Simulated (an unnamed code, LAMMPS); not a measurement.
# How settings change the result for Ca2+ TFSI- in gamma-butyrolactone and dimethyl carbonate at 330 K (146 atoms)

One fixed geometry of Ca2+ TFSI- in gamma-butyrolactone and dimethyl carbonate at 330 K (146 atoms) is solved on a ladder of settings. A setting counts as converged where the r.m.s. difference of forces stays under 1 % of the r.m.s. force.

Method: Kohn-Sham DFT, PBE+D4, PAW (set soft_2), plane waves, in the unnamed code.

### 1. Starting point

The cell holds 146 atoms: 4 N, 8 S, 34 O, 32 C, 24 F, 42 H and 2 Ca. Cell: a = 12.462 Å, b = 12.462 Å, c = 12.462 Å, α = 90.0°, β = 90.0°, γ = 90.0°. 3 gamma-butyrolactone, 4 dimethyl carbonate, 2 Ca2+, 4 TFSI- placed at random, at 1.56 g/cm³; overlaps pushed apart, then 10 ps at 550 K with divalent ions of Li, Roberts, Chakravorty and Merz (J. Chem. Theory Comput. 9, 2733 (2013)); MMFF94 bonds, angles, torsions, charges and radii (Halgren, J. Comput. Chem. 17, 490 (1996)) in harmonic and 12-6 forms; charges of ions scaled by 0.8. Snapshot after 30 ps at 330 K and fixed volume.

Limits known from the start: The network of contacts between molecules at the start is that of the classical potential that made the cell, and needn't be the one that DFT or experiment would give. The density was typed from a rule of thumb and may lie off the real one at this temperature. Only the Γ point is sampled, in a cell whose shortest periodic width is 12 Å.

### 2. The classical run that made the cell

A classical potential makes the cell.

This step: classical MD, divalent ions of Li, Roberts, Chakravorty and Merz (J. Chem. Theory Comput. 9, 2733 (2013)); MMFF94 bonds, angles, torsions, charges and radii (Halgren, J. Comput. Chem. 17, 490 (1996)) in harmonic and 12-6 forms; charges of ions scaled by 0.8 (LAMMPS 22 Jul 2025 - Update 4).

in.lmp

```
# Ca2+ TFSI- in gamma-butyrolactone and dimethyl carbonate
units real
atom_style full
boundary p p p
bond_style harmonic
angle_style harmonic
dihedral_style opls
improper_style harmonic
special_bonds lj 0 0 0.5 coul 0 0 0.75
read_data data.lmp
neigh_modify delay 0 every 1 check yes one 4000
comm_modify cutoff 12.0
timestep 0.5
thermo_style custom step time temp pe press density
thermo_modify norm yes
# push overlapping molecules apart
pair_style soft 2.6
pair_coeff * * 0.0
variable a equal ramp(1,60)
fix ad all adapt 1 pair soft a * * v_a
velocity all create 550 416646 mom yes dist gaussian
fix lim all nve/limit 0.03
fix lan all langevin 550 550 50 416647 zero yes
thermo 1000
run 3000 post no
unfix ad
pair_style lj/cut/coul/long 9.0
pair_modify mix arithmetic tail yes
pair_coeff 1 1 0.0721 3.5530   # N
pair_coeff 2 2 0.2681 3.4180   # S
pair_coeff 3 3 0.0763 3.0960   # O
pair_coeff 4 4 0.0678 3.3680   # C
pair_coeff 5 5 0.0801 2.5590   # F
pair_coeff 6 6 0.0763 2.9870   # O
# [... 22 lines left out ...]
compute msd all msd com yes
thermo 7500
fix md all nvt temp 330 330 100
run 30000 post no
print "== T330: mean square displacement over the hold $(c_msd[4]:%.2f) A^2"
unfix md
uncompute msd
write_dump all custom T330.dump id type xs ys zs modify sort id
```

The run is started by

```console
$ lmp -in in.lmp -log none -nocite
```

Numbers of over 12 decimals in the logs are rounded to 6 here.

The program printed:

```text
LAMMPS (22 Jul 2025 - Update 4)
Reading data file ...
  orthogonal box = (0 0 0) to (12.46183 12.46183 12.46183)
  146 atoms
  orthogonal box = (0 0 0) to (12.46183 12.46183 12.46183)
  136 bonds
  234 angles
  220 dihedrals
  7 impropers
   Step          Time           Temp          PotEng         Press         Density
         0   0              550            0.83543876    -11878.914      1.5610005
      1000   500            493.11979      2.0005527      14833.093      1.5610005
      2000   1000           557.34754      2.1997826      14290.33       1.5610005
      3000   1500           515.61752      1.897386       14255.091      1.5610005
PPPM initialization ...
  G vector (1/distance) = 0.30346717
  grid = 8 8 8
  estimated relative force accuracy = 3.0644946e-05
   Step          Time           Temp          PotEng         Press         Density
      3000   1500           515.61752      1.0062014      9561.3427      1.5610005
      3100   1550           515.61752     -1.6172555      5539.5061      1.5610005
      3200   1600           515.61752     -2.0525392      3954.0243      1.5610005
      3300   1650           515.61752     -2.2033237      3513.8686      1.5610005
[... 2 lines left out ...]
  Energy initial, next-to-last, final =
      1.00620140267394  -2.20273828489872  -2.20332365114188
  Force two-norm initial, final = 586.20436 13.482971
  Iterations, force evaluations = 300 599
   Step          Time           Temp          PotEng         Press         Density
         0   0              550           -2.2033237      3864.8845      1.5610005
      1000   500            493.59654     -0.68909847    -3616.5828      1.5610005
      2000   1000           562.91885     -0.89515313    -4711.5168      1.5610005
   Step          Time           Temp          PotEng         Press         Density
      2000   1000           562.91885     -0.89515313    -4711.5168      1.5610005
[... 5 lines left out ...]
   Step          Time           Temp          PotEng         Press         Density
[... 4 lines left out ...]
   Step          Time           Temp          PotEng         Press         Density
[... 2 lines left out ...]
     30000   29000          308.39089     -1.8454584     -2644.4996      1.5610005
     37500   36500          366.33534     -1.6986022     -5750.9856      1.5610005
     45000   44000          319.12189     -1.8727161      1073.136       1.5610005
     47000   46000          357.71946     -1.9063445     -3892.4989      1.5610005
== T330: mean square displacement over the hold 9.13 A^2
```

The input also reads data.lmp (atoms, bonds and types; not printed here).

### 3. Plane-wave single point

The first run fixes the reference, at a cutoff of 420 eV.

input.yaml

```yaml
crystal:
  lattice:
    - [12.46183, 0.0, 0.0]
    - [0.0, 12.46183, 0.0]
    - [0.0, 0.0, 12.46183]
  atoms:
    - { symbol: "N", position: [0.27005, 0.5999, 0.70914] }
    - { symbol: S, position: [0.17763, 0.53238, 0.75666] }
    - { symbol: O, position: [0.11454, 0.47695, 0.67533] }
    - { symbol: O, position: [0.19255, 0.46003, 0.84519] }
    - { symbol: C, position: [0.10484, 0.64558, 0.81437] }
    - { symbol: F, position: [0.00497, 0.61404, 0.84067] }
    - { symbol: F, position: [0.15517, 0.68368, 0.90426] }
    - { symbol: F, position: [0.09567, 0.7322, 0.74698] }
    - { symbol: S, position: [0.37294, 0.536, 0.73816] }
    - { symbol: O, position: [0.41319, 0.5581, 0.84985] }
    - { symbol: O, position: [0.36821, 0.42267, 0.71197] }
    - { symbol: C, position: [0.46166, 0.60114, 0.64943] }
    - { symbol: F, position: [0.44873, 0.70808, 0.65128] }
    - { symbol: F, position: [0.56882, 0.57382, 0.67469] }
    - { symbol: F, position: [0.44947, 0.56378, 0.54475] }
    - { symbol: "N", position: [0.23073, 0.06669, 0.00104] }
    - { symbol: S, position: [0.26629, 0.18322, 0.02878] }
    - { symbol: O, position: [0.34596, 0.19589, 0.11207] }
    - { symbol: O, position: [0.26768, 0.25789, 0.94086] }
    - { symbol: C, position: [0.14306, 0.21996, 0.10565] }
    - { symbol: F, position: [0.15197, 0.19314, 0.21087] }
    - { symbol: F, position: [0.11184, 0.32622, 0.10094] }
    - { symbol: F, position: [0.05383, 0.16482, 0.07951] }
    - { symbol: S, position: [0.28708, 0.03972, 0.89398] }
    - { symbol: O, position: [0.23956, 0.0905, 0.79865] }
    - { symbol: O, position: [0.4045, 0.03542, 0.89114] }
    - { symbol: C, position: [0.24173, 0.9017, 0.88835] }
    - { symbol: F, position: [0.30576, 0.83304, 0.95491] }
    - { symbol: F, position: [0.13988, 0.88161, 0.92411] }
    - { symbol: F, position: [0.2496, 0.85645, 0.78957] }
    - { symbol: "N", position: [0.89119, 0.25926, 0.68082] }
    - { symbol: S, position: [0.91933, 0.28864, 0.8] }
    [... 108 atom lines left out ...]
    - { symbol: H, position: [0.70083, 0.95969, 0.8966] }
    - { symbol: H, position: [0.47902, 0.35864, 0.99116] }
    - { symbol: H, position: [0.60035, 0.42219, 0.93582] }
    - { symbol: H, position: [0.6127, 0.3445, 0.05282] }
    - { symbol: Ca, position: [0.22585, 0.29019, 0.75707] }
    - { symbol: Ca, position: [0.51276, 0.2051, 0.25312] }
kpoints:
  mp_grid: { grid: [1, 1, 1] }
hamiltonian:
  xc: pbe
  dispersion: d4
scf:
  occupations: { method: fermi_dirac, width: 0.025 }
output:
  forces: true
  stress: true
  populations: true
  dos:
    method: { smearing: { sigma: 0.15 } }
    de: 0.1
    projected: { site_lists: { C: [C], Ca: [Ca], F: [F], H: [H], "N": ["N"] } }
  eigenvalues: true
  write_density: true
  write_potential: true
  volumetric_format: npy
```

The run is started by

```console
$ dft run input.yaml --threads 8 --pin off --max-ram 15872MiB --backend cpu --events-out ev --progress --plain --runs-dir out
```

The program printed:

```text
Engine: dft, x86_64-unknown-linux-gnu
Pseudopotentials: kind: paw
Pseudopotential: N, paw, valence charge 5, recommended cutoff 420 eV (normal), N.paw
Pseudopotential: S, paw, valence charge 6, recommended cutoff 420 eV (normal), S.paw
Pseudopotential: O, paw, valence charge 6, recommended cutoff 420 eV (normal), O.paw
Pseudopotential: C, paw, valence charge 4, recommended cutoff 420 eV (normal), C.paw
Pseudopotential: F, paw, valence charge 7, recommended cutoff 420 eV (normal), F.paw
Pseudopotential: H, paw, valence charge 1, recommended cutoff 420 eV (normal), H.paw
Pseudopotential: Ca, paw, valence charge 10, recommended cutoff 420 eV (normal), Ca.paw
Functional definition: PBE
  parameter kappa = 0.804
  parameter beta = 0.066725
  exchange = pbe_x(kappa = kappa, mu = beta*pi^2/3)
  correlation = pbe_c(beta = beta)
Crystal: 146 atoms, lattice volume = 1935.287 Å³
Basis set: ecut = 420 eV, 37705 PW (Γ), exchange–correlation on 180×180×180 points (8 copies of the dense FFT grid, shifted against one another)
Bands: 461, of which v1, the nominal top of the filled ones, is band 315 counted from 1 (314 counted from 0)
Symmetry: 1 space group operations
Space group: P1 (ITA 1), of the structure as read, at distance tolerance 1.2e-4 Å
k-points: 1
Non-local potential: N, projectors of the file, l = 0: 2, l = 1: 2, l = 2: 1
Non-local potential: S, projectors of the file, l = 0: 2, l = 1: 2, l = 2: 2
Non-local potential: O, projectors of the file, l = 0: 2, l = 1: 2, l = 2: 1
Non-local potential: C, projectors of the file, l = 0: 2, l = 1: 2, l = 2: 1
Non-local potential: F, projectors of the file, l = 0: 2, l = 1: 2, l = 2: 1
Non-local potential: H, projectors of the file, l = 0: 2, l = 1: 1
Non-local potential: Ca, projectors of the file, l = 0: 3, l = 1: 2, l = 2: 2
PAW form: soft (Blöchl's): semilocal exchange-correlation on the pseudo side does not see the compensation charge
PAW one-centre angular grid: N, 110 points (default); XC on 64 Gauss nodes
PAW one-centre angular grid: S, 110 points (default); XC on 64 Gauss nodes
PAW one-centre angular grid: O, 110 points (default); XC on 64 Gauss nodes
PAW one-centre angular grid: C, 110 points (default); XC on 64 Gauss nodes
PAW one-centre angular grid: F, 110 points (default); XC on 64 Gauss nodes
PAW one-centre angular grid: H, 110 points (default); XC on 64 Gauss nodes
PAW one-centre angular grid: Ca, 110 points (default); XC on 64 Gauss nodes
Initial density: superposition of atomic densities (neutral atoms: chi_scale 0, normalization atom), corrected by the library's trained network
Initial wavefunctions: pseudopotential atomic-orbital guess
Functional: x = pbe(κ = 0.804, μ = 0.219515), c = pbe(β = 0.066725)
SCF iter   1: F=—  HF=-59750.697470 eV  |F-HF|=—  |Δ(HF+E_count)|=         —  Δρ=5.98e-3  dr2=8.67e-1  ethr=1.77e-3  ⟨swp⟩=7.0  Hψ=2296  notcnv=0  defer=80
preconditioner: auto → Resta (q_TF=auto, 2.263 Å⁻¹)  ε∞=2.6  [insulator: Δε(μ)=4.294 eV  Ē_g=16.713 eV  σ=0.025 eV  W_gap=1.00  n_scr=388 (ndim 8)  ℏωp=20.8 eV  f_vac=0.319  D(μ)=0.00/eV (n_scr^D=0)  ε∞_Penn≈2.6]
SCF iter   2: F=—  HF=-59750.456082 eV  |F-HF|=—  |Δ(HF+E_count)|=   2.41e-1  Δρ=3.07e-3  dr2=2.28e-1  ethr=1.38e-4  ⟨swp⟩=2.0  Hψ=793  notcnv=0  defer=142
SCF iter   3: F=—  HF=-59750.425528 eV  |F-HF|=—  |Δ(HF+E_count)|=   3.06e-2  Δρ=1.66e-3  dr2=8.19e-2  ethr=3.62e-5  ⟨swp⟩=3.0  Hψ=600  notcnv=0  defer=142
SCF iter   4: F=—  HF=-59750.403035 eV  |F-HF|=—  |Δ(HF+E_count)|=   2.25e-2  Δρ=6.29e-4  dr2=1.14e-2  ethr=1.30e-5  ⟨swp⟩=3.0  Hψ=822  notcnv=0  defer=138
SCF iter   5: F=—  HF=-59750.400038 eV  |F-HF|=—  |Δ(HF+E_count)|=   3.00e-3  Δρ=4.03e-4  dr2=3.21e-3  ethr=1.80e-6  ⟨swp⟩=2.0  Hψ=609  notcnv=0  defer=138
SCF iter   6: F=—  HF=-59750.399234 eV  |F-HF|=—  |Δ(HF+E_count)|=   8.04e-4  Δρ=1.14e-4  dr2=2.70e-4  ethr=5.10e-7  ⟨swp⟩=2.0  Hψ=605  notcnv=0  defer=138
SCF iter   7: F=—  HF=-59750.399202 eV  |F-HF|=—  |Δ(HF+E_count)|=   3.19e-5  Δρ=5.45e-5  dr2=5.76e-5  ethr=4.28e-8  ⟨swp⟩=2.0  Hψ=602  notcnv=0  defer=138
SCF iter   8: F=—  HF=-59750.403728 eV  |F-HF|=—  |Δ(HF+E_count)|=   4.53e-3  Δρ=2.47e-5  dr2=1.16e-5  ethr=9.14e-9  ⟨swp⟩=2.0  Hψ=748  notcnv=0  defer=138
SCF iter   9: F=—  HF=-59750.403727 eV  |F-HF|=—  |Δ(HF+E_count)|=   8.46e-7  Δρ=7.11e-6  dr2=1.17e-6  ethr=1.83e-9  ⟨swp⟩=2.0  Hψ=610  notcnv=0  defer=138
SCF iter  10: F=—  HF=-59750.403727 eV  |F-HF|=—  |Δ(HF+E_count)|=   4.67e-8  Δρ=4.12e-6  dr2=3.29e-7  ethr=1.86e-10  ⟨swp⟩=2.0  Hψ=612  notcnv=0  defer=138
SCF iter  11: F=-59750.403727 eV  HF=-59750.403727 eV  |F-HF|=2.11e-8  |Δ(HF+E_count)|=   6.48e-8  Δρ=1.25e-6  dr2=3.58e-8  ethr=1.59e-11  ⟨swp⟩=21.0  Hψ=4197  notcnv=0
SCF 1 converged in 11 iterations: F = -59750.403727 eV  dr2 = 3.58e-8
  greatest PAW one-centre occupation: 0.995 electrons in one spin orbital (limit 2), on the Ca atom at site 144 (counted from 0), in its partial waves of l = 0
WARN: The input density's exchange-correlation potential varies sharply where the density is thin. Do not read a vacuum level from v_tot or v_xc, or from such a field of the output density. On a cell that repeats whose density bears no net charge and no dipole along the vacuum's axis use v_es (v_loc + v_h of the components); [...]
SCF converged after 11 iterations
Free energy (F): -59750.403727 eV
Harris-Foulkes:  -59750.403727 eV  (|F-HF|=2.11e-8)
Internal energy: -59750.403727 eV  (E = F + TS)
E sigma→0 (E₀):  -59750.403727 eV
Fermi energy:    1.937215 eV
--- Per-component energies (eV) ---
  E_band       = -5982.600797
  E_kinetic    = 16408.034754
  E_local      = -70178.179648  (includes V_loc(G=0)·N_el)
  E_nonlocal   = 4847.789984
  E_hartree    = 27799.612614
  E_xc         = -7603.557614
  E_vxc        = -9359.571646  (∫ρ·V_xc dr)
  E_paw        = -20422.386946  (= ΣΔE_a)
  E_vpaw       = -3299.977103  (= ΣTr[D̂ρ^β])
  E_aug_tail   = 0.075169  (compensation charges beyond the density's cutoff)
  E_ewald      = -10592.362859
  E_disp       = -9.429182  (pairwise vdW)
  E_smearing   = -0.000000  (= −TS)
  E_closure    = -0.000000  (closes the sum)
  Σ components = -59750.403727   (vs F -59750.403727, Δ=0.00e0)
--- Forces (eV/Å), atoms counted from 1 ---
  atom   1  N      0.62085138     0.58871594    -0.47782893
  atom   2  S     -3.98047472     0.03533833    -1.63097963
  atom   3  O      0.21040265     0.55081051    -0.48788300
  atom   4  O      1.14746011    -0.63746215     2.09281433
  atom   5  C     -1.30165403     2.01313519     0.77985702
  atom   6  F      0.73392037     0.34145668     0.11710717
  atom   7  F     -0.27701364    -1.16561130    -0.65940555
  atom   8  F      0.03073987    -1.28295219     0.17581904
  atom   9  S      2.13500697     0.08703512     4.95203900
  atom  10  O     -0.49182299    -0.23639696    -2.66903387
  atom  11  O      0.19166847    -1.13221775    -0.73613380
  atom  12  C      2.92980486     0.08851487    -2.66847187
  atom  13  F      0.30205167    -0.80233407     0.03995980
  atom  14  F     -1.79604281     0.59276434    -0.19515425
[...]
atom 145  Ca    -0.71439705    -0.72251631    -0.47586287
  atom 146  Ca     0.15222935    -0.37239384    -0.05610417
  max |Σ_I F_I| component: 7.16e-5 eV/Å
--- Stress (GPa, compression-positive) ---
        0.394315      -0.304901      -0.774585
       -0.304900       2.997643       0.653629
       -0.774584       0.653630       0.309107
  P = ⅓ Tr σ = 1.2337 GPa (12.337 kbar)
--- Band table (eV) ---
  k-point 0: bands = ["-39.8239", "-39.4322", "-27.6172", "-27.2995", [... 445 levels ...], "10.3036", "10.3561", "10.3843", "10.4058", "10.4398", "10.4933", "10.5163", "10.5357", "10.5877", "10.5907", "10.6153", "10.6341"]
--- Löwdin populations: 146 sites ---
  site symbol       q [e]
     0      N      5.8318
     1      S      3.8125
     2      O      6.7317
[...]
145     Ca      8.2732
  spilling = 0.014814 (of n_electrons = 630.000000)
```

It took 16 s on 8 threads of Intel Xeon Platinum 8375C at 2.90GHz (Ice Lake), shared host; peak memory 2.9 GiB; 1.9 min of CPU time.

The program notes that the exchange-correlation potential is rough where the density is thin.

The run gave:

```
free energy                                      : -59750.4037 eV
free energy per atom                             : -409.2493 eV/atom
SCF cycles                                       : 11
pressure                                         : 1.234 GPa
r.m.s. force component                           : 1.088 eV/Å
longest force                                    : 5.393 eV/Å
Fermi energy                                     : 1.937 eV
gap (highest filled to lowest empty level) : 3.66 eV
spilling of the projection                       : 0.01481
```

The r.m.s. force component of 1.1 eV/Å and the pressure of 1.2 GPa set the scale for the differences below.

[end of part 1 of 3]

[Logs are printed without paths, hosts, clocks, repeated set-up lines and the standing remarks that a program may print on its own settings, such as how far it seeks lower states.]

[Hosts, paths, dates, database ids (printed as entryN), source tags and the programs' standing remarks are cut or masked in the printed files.]

[The MMFF94 radii named for the starting cell were scaled by 0.96; in molecules described by MMFF94, hydrogen bound to N, O or S took a small fixed 12-6 site in their place.]
